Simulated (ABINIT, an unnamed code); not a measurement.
**AgBr (Bromargyrite): G0W0 with ABINIT, start to end**

Wanted: ground state, empty states, screening and self-energy for AgBr (Bromargyrite).

Method: PBE and many-body steps on it, plane waves, in ABINIT 10.8.3.

Report form: the programs' logs are mostly left out.

### Step 1. Set-up

Symmetry: Fm-3m, No. 225, cubic system. Conventional cell: a = 5.774 Å, b = 5.774 Å, c = 5.774 Å, α = 90.00°, β = 90.00°, γ = 90.00°. Ag has 6 Br at 2.89 Å nearest. Br has 6 Ag at 2.89 Å nearest. Farther neighbours and most contacts between anions are not listed.

The cell and positions come from the Crystallography Open Database and are kept as given unless a step says otherwise.

### Step 2. Ground state

This step: ABINIT 10.8.3; DFT, PBE, plane waves, norm-conserving pseudopotentials.

The ground-state density comes first.

run.abi reads:

```
acell 3*1.0 Angstrom
rprim 
  0.000000000000 2.887250000000 2.887250000000
  2.887250000000 0.000000000000 2.887250000000
  2.887250000000 2.887250000000 0.000000000000
ntypat 2
znucl 47 35
natom 2
typat 1 2
xred 
  0.000000000000 0.000000000000 0.000000000000
  0.500000000000 0.500000000000 0.500000000000
pp_dirpath "pseudos"
pseudos "Ag.upf, Br.upf"
ecut 37
ngkpt 6 6 6
nshiftk 1
shiftk 0 0 0
kptopt 1
chksymbreak 0
nband 18
occopt 1
tolvrs 1e-10
nstep 60
prtwf 0
optforces 0
optstress 0
indata_prefix "in"
outdata_prefix "out"
tmpdata_prefix "tmp"
```

On the command line:

```bash
$ OMP_NUM_THREADS=1 mpirun -n 4 abinit run.abi > log
```

Run time: 9.8 s. Hardware: 4 MPI ranks of Arm Neoverse V2, shared host; peak memory 0.35 GiB; 39 s of CPU time.

This step gave:

```yaml
total_energy: -4647.0178 eV
gap: 0.6762 eV
k_of_the_valence_top: 0.5, 0, 0
k_of_the_conduction_bottom: 0, 0, 0
least_direct_gap: 2.544 eV
```

The gap is indirect, with the least direct gap 1.87 eV higher.

### Step 3. Bands along the symmetry lines

Levels along a band path, at the cheap level, show where the edges lie and whether the meshes to come will hold them.

run.abi reads:

```
acell 3*1.0 Angstrom
rprim 
  0.000000000000 2.887250000000 2.887250000000
  2.887250000000 0.000000000000 2.887250000000
  2.887250000000 2.887250000000 0.000000000000
ntypat 2
znucl 47 35
natom 2
typat 1 2
xred 
  0.000000000000 0.000000000000 0.000000000000
  0.500000000000 0.500000000000 0.500000000000
pp_dirpath "pseudos"
pseudos "Ag.upf, Br.upf"
ecut 37
iscf -2
irdden 1
kptopt 0
nkpt 50
kpt 
  0.00000000 0.00000000 0.00000000
  0.06250000 0.00000000 0.06250000
  0.12500000 0.00000000 0.12500000
  0.18750000 0.00000000 0.18750000
  0.25000000 0.00000000 0.25000000
  0.31250000 0.00000000 0.31250000
  0.37500000 0.00000000 0.37500000
  0.43750000 0.00000000 0.43750000
  0.50000000 0.00000000 0.50000000
  0.51562500 0.03125000 0.51562500
  0.53125000 0.06250000 0.53125000
  0.54687500 0.09375000 0.54687500
  0.56250000 0.12500000 0.56250000
  0.57812500 0.15625000 0.57812500
  0.59375000 0.18750000 0.59375000
  0.60937500 0.21875000 0.60937500
  0.62500000 0.25000000 0.62500000
  0.37500000 0.37500000 0.75000000
  0.32812500 0.32812500 0.65625000
  0.28125000 0.28125000 0.56250000
  0.23437500 0.23437500 0.46875000
  0.18750000 0.18750000 0.37500000
  0.14062500 0.14062500 0.28125000
  0.09375000 0.09375000 0.18750000
  0.04687500 0.04687500 0.09375000
  0.00000000 0.00000000 0.00000000
  0.06250000 0.06250000 0.06250000
  0.12500000 0.12500000 0.12500000
  0.18750000 0.18750000 0.18750000
  0.25000000 0.25000000 0.25000000
  0.31250000 0.31250000 0.31250000
  0.37500000 0.37500000 0.37500000
  0.43750000 0.43750000 0.43750000
  0.50000000 0.50000000 0.50000000
  0.50000000 0.46875000 0.53125000
  0.50000000 0.43750000 0.56250000
  0.50000000 0.40625000 0.59375000
  0.50000000 0.37500000 0.62500000
  0.50000000 0.34375000 0.65625000
  0.50000000 0.31250000 0.68750000
  0.50000000 0.28125000 0.71875000
  0.50000000 0.25000000 0.75000000
  0.50000000 0.21875000 0.71875000
  0.50000000 0.18750000 0.68750000
  0.50000000 0.15625000 0.65625000
  0.50000000 0.12500000 0.62500000
  0.50000000 0.09375000 0.59375000
  0.50000000 0.06250000 0.56250000
  0.50000000 0.03125000 0.53125000
  0.50000000 0.00000000 0.50000000
istwfk *1
nband 20
nbdbuf 2
tolwfr 1e-08
nstep 40
prtwf 0
prtvol 0
indata_prefix "in"
outdata_prefix "out"
tmpdata_prefix "tmp"
```

Run time: 14 s. Hardware: 4 MPI ranks; peak memory 0.31 GiB; 56 s of CPU time.

Numbers from this step:

```
gap                        : 0.6762 eV
k of the valence top       : 0.5, 0.5, 0.5
k of the conduction bottom : 0, 0, 0
least direct gap           : 2.544 eV
```

The gap is 0.676 eV, as in the run before at this level.

Electronic bands along the path, in eV, zero at the top of the highest filled band:

| point | band 10 | band 11 | band 12 | band 13 | band 14 | band 15 | band 16 | band 17 |
| --- | --- | --- | --- | --- | --- | --- | --- | --- |
| Γ | -2.72 | -1.87 | -1.87 | -1.87 | 0.68 | 9.93 | 9.93 | 9.93 |
| halfway | -2.64 | -1.81 | -1.81 | -1.60 | 3.25 | 6.69 | 7.86 | 9.48 |
| X | -2.57 | -2.33 | -2.33 | -2.24 | 1.64 | 7.09 | 9.00 | 10.97 |
| halfway | -2.34 | -2.28 | -2.08 | -1.93 | 2.05 | 7.09 | 8.75 | 10.34 |
| U | -2.38 | -2.16 | -1.97 | -1.17 | 2.98 | 6.84 | 8.21 | 9.15 |
| jump to K | -2.38 | -2.16 | -1.97 | -1.17 | 2.98 | 6.84 | 8.21 | 9.15 |
| halfway | -2.49 | -2.00 | -1.74 | -0.20 | 3.75 | 6.49 | 7.50 | 7.83 |
| Γ | -2.72 | -1.87 | -1.87 | -1.87 | 0.68 | 9.93 | 9.93 | 9.93 |
| halfway | -2.58 | -2.25 | -0.74 | -0.74 | 2.86 | 7.17 | 8.25 | 8.25 |
| L | -2.43 | -2.10 | 0.00 | 0.00 | 3.79 | 6.49 | 6.81 | 6.81 |
| halfway | -2.42 | -2.14 | -1.17 | -0.59 | 4.48 | 5.27 | 7.84 | 7.90 |
| W | -2.32 | -2.23 | -2.23 | -1.48 | 3.76 | 7.15 | 7.68 | 7.68 |
| halfway | -2.33 | -2.33 | -2.27 | -1.72 | 2.47 | 7.18 | 8.53 | 9.07 |
| X | -2.57 | -2.33 | -2.33 | -2.24 | 1.64 | 7.09 | 9.00 | 10.97 |

### Step 4. Empty states on the mesh, 4×4×4 mesh, 114 bands

The sums over transitions need many empty states on a uniform mesh; this step solves for them.

run.abi reads:

```
acell 3*1.0 Angstrom
rprim 
  0.000000000000 2.887250000000 2.887250000000
  2.887250000000 0.000000000000 2.887250000000
  2.887250000000 2.887250000000 0.000000000000
ntypat 2
znucl 47 35
natom 2
typat 1 2
xred 
  0.000000000000 0.000000000000 0.000000000000
  0.500000000000 0.500000000000 0.500000000000
pp_dirpath "pseudos"
pseudos "Ag.upf, Br.upf"
ecut 37
ngkpt 4 4 4
nshiftk 1
shiftk 0 0 0
kptopt 1
chksymbreak 0
irdden 1
istwfk *1
nband 114
prtvol 0
optdriver 6
gwr_task "HDIAGO"
paral_kgb 0
occopt 1
indata_prefix "in"
outdata_prefix "out"
tmpdata_prefix "tmp"
```

The job ended after 53 s (4 MPI ranks; peak memory 2.9 GiB).

This step gave:

```
gap                                                           : 0.6764 eV
k of the valence top                                          : 0.5, 0, 0
k of the conduction bottom                                    : 0, 0, 0
least direct gap                                              : 2.544 eV
k points computed                                             : 8
lowest point of the top converged band, above the valence top : 80.8682 eV
```

On this mesh the gap is 0.676 eV.

### Step 5. Screening, 4×4×4 mesh, 106 bands, screening to 149.7 eV

The RPA dielectric matrix is built and inverted for each q.

This step: RPA screening on PBE, plane waves, norm-conserving pseudopotentials.

run.abi: that of step 4 with these lines changed.

```diff
@@ -20,10 +20,11 @@
 chksymbreak 0
-irdden 1
 istwfk *1
-nband 114
-prtvol 0
-optdriver 6
-gwr_task "HDIAGO"
-paral_kgb 0
 occopt 1
+irdwfk 1
+optdriver 3
+nband 106
+ecuteps 5.5
+inclvkb 2
+awtr 1
+symchi 1
 indata_prefix "in"
```

Run time: 23 s. Hardware: 4 MPI ranks; peak memory 0.89 GiB; 93 s of CPU time.

This step gave:

* ε∞ with local fields, on this mesh, along the program's q direction: 6.730
* the same without local fields: 7.269
* plasma frequency: 27.29 eV
* plane waves in the screening matrix: 181

Local fields lower ε∞ by 7 %. On a Γ-centred mesh this coarse the value itself is usually too large, while a short band sum pulls it down.

### Step 6. Self-energy, 4×4×4 mesh, 106 bands, screening to 149.7 eV

The self-energy is evaluated for the states that the input lists, and the levels follow from it, in one-shot runs by the linearised quasiparticle equation.

This step: G0W0 on PBE, plane waves, norm-conserving pseudopotentials.

run.abi: that of step 5 with these lines changed.

```diff
@@ -23,8 +23,17 @@
 irdwfk 1
-optdriver 3
+optdriver 4
 nband 106
+gwcalctyp 0
+ecutsigx 37
+symsigma 1
+nkptgw 2
+kptgw 
+  0.5000000000 0.0000000000 0.0000000000
+  0.0000000000 0.0000000000 0.0000000000
+bdgw 
+  12 15
+  11 17
 ecuteps 5.5
-inclvkb 2
-awtr 1
-symchi 1
+irdscr 1
+ppmodel 1
 indata_prefix "in"
```

Wall time 6.9 s (4 MPI ranks); peak memory 0.84 GiB.

Numbers from this step:

```
G0W0 gap on the points computed              : 1.602 eV
starting gap on the mesh                     : 0.6764 eV
k of the valence top                         : 0.5, 0, 0
k of the conduction bottom                   : 0, 0, 0
Z at the valence top                         : 0.798
Z at the conduction bottom                   : 0.826
least direct G0W0 gap on the computed points : 3.660 eV
```

The gap on the mesh goes from 0.68 eV to 1.60 eV, a correction of +0.93 eV.

Limits: finite bands, cutoff and mesh; d shell near the gap, gap tends to lie low; no spin-orbit coupling; coarse k mesh. v1 is the top filled band, c1 the lowest empty one. The levels before and after the correction (eV, zero at the valence-band top of each column):

|  | conduction bottom | valence top |
| --- | --- | --- |
| Kohn-Sham | 0.68 | 0.00 |
| G0W0 | 1.60 | 0.00 |

|  | level | energy (eV) |
| --- | --- | --- |
| Kohn-Sham | (0.5 0 0) v2-v1 | 0.000 |
| Kohn-Sham | (0.5 0 0) c1 | 3.789 |
| Kohn-Sham | (0.5 0 0) c2 | 6.489 |
| Kohn-Sham | Γ v3-v1 | -1.868 |
| Kohn-Sham | Γ c1 | 0.676 |
| Kohn-Sham | Γ c2-c4 | 9.932 |
| G0W0 | (0.5 0 0) v2-v1 | 0.000 |
| G0W0 | (0.5 0 0) c1 | 4.536 |
| G0W0 | (0.5 0 0) c2 | 7.927 |
| G0W0 | Γ v3-v1 | -2.058 |
| G0W0 | Γ c1 | 1.602 |
| G0W0 | Γ c2-c4 | 11.017 |

### Step 7. Where the time went

Times are wall times on 4 MPI ranks of Arm Neoverse V2, shared host, good to a factor of about two.

| step | time | share | memory (GiB) |
| --- | --- | --- | --- |
| ground state | 9.8 s | 9 % | 0.35 |
| bands along the symmetry lines | 14 s | 13 % | 0.31 |
| empty states on the mesh | 53 s | 49 % | 2.9 |
| screening | 23 s | 22 % | 0.89 |
| self-energy | 6.9 s | 6 % | 0.84 |

### Step 8. What came out

* PBE gap: 0.68 eV, indirect
* G0W0 gap on the mesh: 1.60 eV
* GW settings: 4×4×4 mesh, 106 bands, screening to 149.7 eV, Godby-Needs plasmon pole
* known limits: not at the basis limit; d shell near the gap, gap tends to lie low; no spin-orbit coupling; coarse k mesh

What this shows: G0W0 moves the gap on the mesh from 0.68 eV to 1.60 eV (+0.93 eV), with Z of 0.80 and 0.83 at the edges. Local fields lower the RPA ε∞ on this mesh from 7.27 to 6.73; a Γ-centred mesh this coarse tends to raise both, most where the direct gap is narrow, while a short band sum lowers them. Only 2 of the mesh's irreducible points were corrected, so a valley elsewhere could overtake. The dearest step here is «empty states on the mesh». Bands and cutoff are finite, so the gap is not at the basis limit. The miss can reach some tenths of an eV and take either sign; the mesh is an error of its own. In the G0W0 run levels were corrected at 2 k points alone, so a gap called «on the mesh» is the least over those, and an edge elsewhere would be missed. The 4×4×4 mesh is coarse for this cell, which bears on the long-range parts of exchange and screening. A d shell, filled or nearly so, lies near the gap. One-shot GW converges very slowly in bands there, not always from below, and on a semilocal start the gap tends to come out low; starts rich in exact exchange can overshoot instead. The many-body steps are scalar-relativistic: spin-orbit coupling is not in them.

[Paths, hosts, dates, memory and timing lines, banners, echoed tables and standing remarks are left out of the program output.]

[Logs are printed without paths, hosts, clocks, repeated set-up lines and the standing remarks that a program may print on its own settings, such as how far it seeks lower states.]

[Runs of the session that timed out or met a known fault of the program may be left out.]

[Hosts, paths, dates, database ids (printed as entryN), source tags and the programs' standing remarks are cut or masked in the printed files.]

[G0W0 gaps are taken among the corrected bands and points alone; a level outside them can change the order at an edge.]

[Where the unnamed code stands beside ABINIT at settings called matched, ABINIT's density can come from a denser mesh and the files from another edition; pairs whose starting gaps differed by over 0.03 eV were left out, so agreement reads better than it is.]
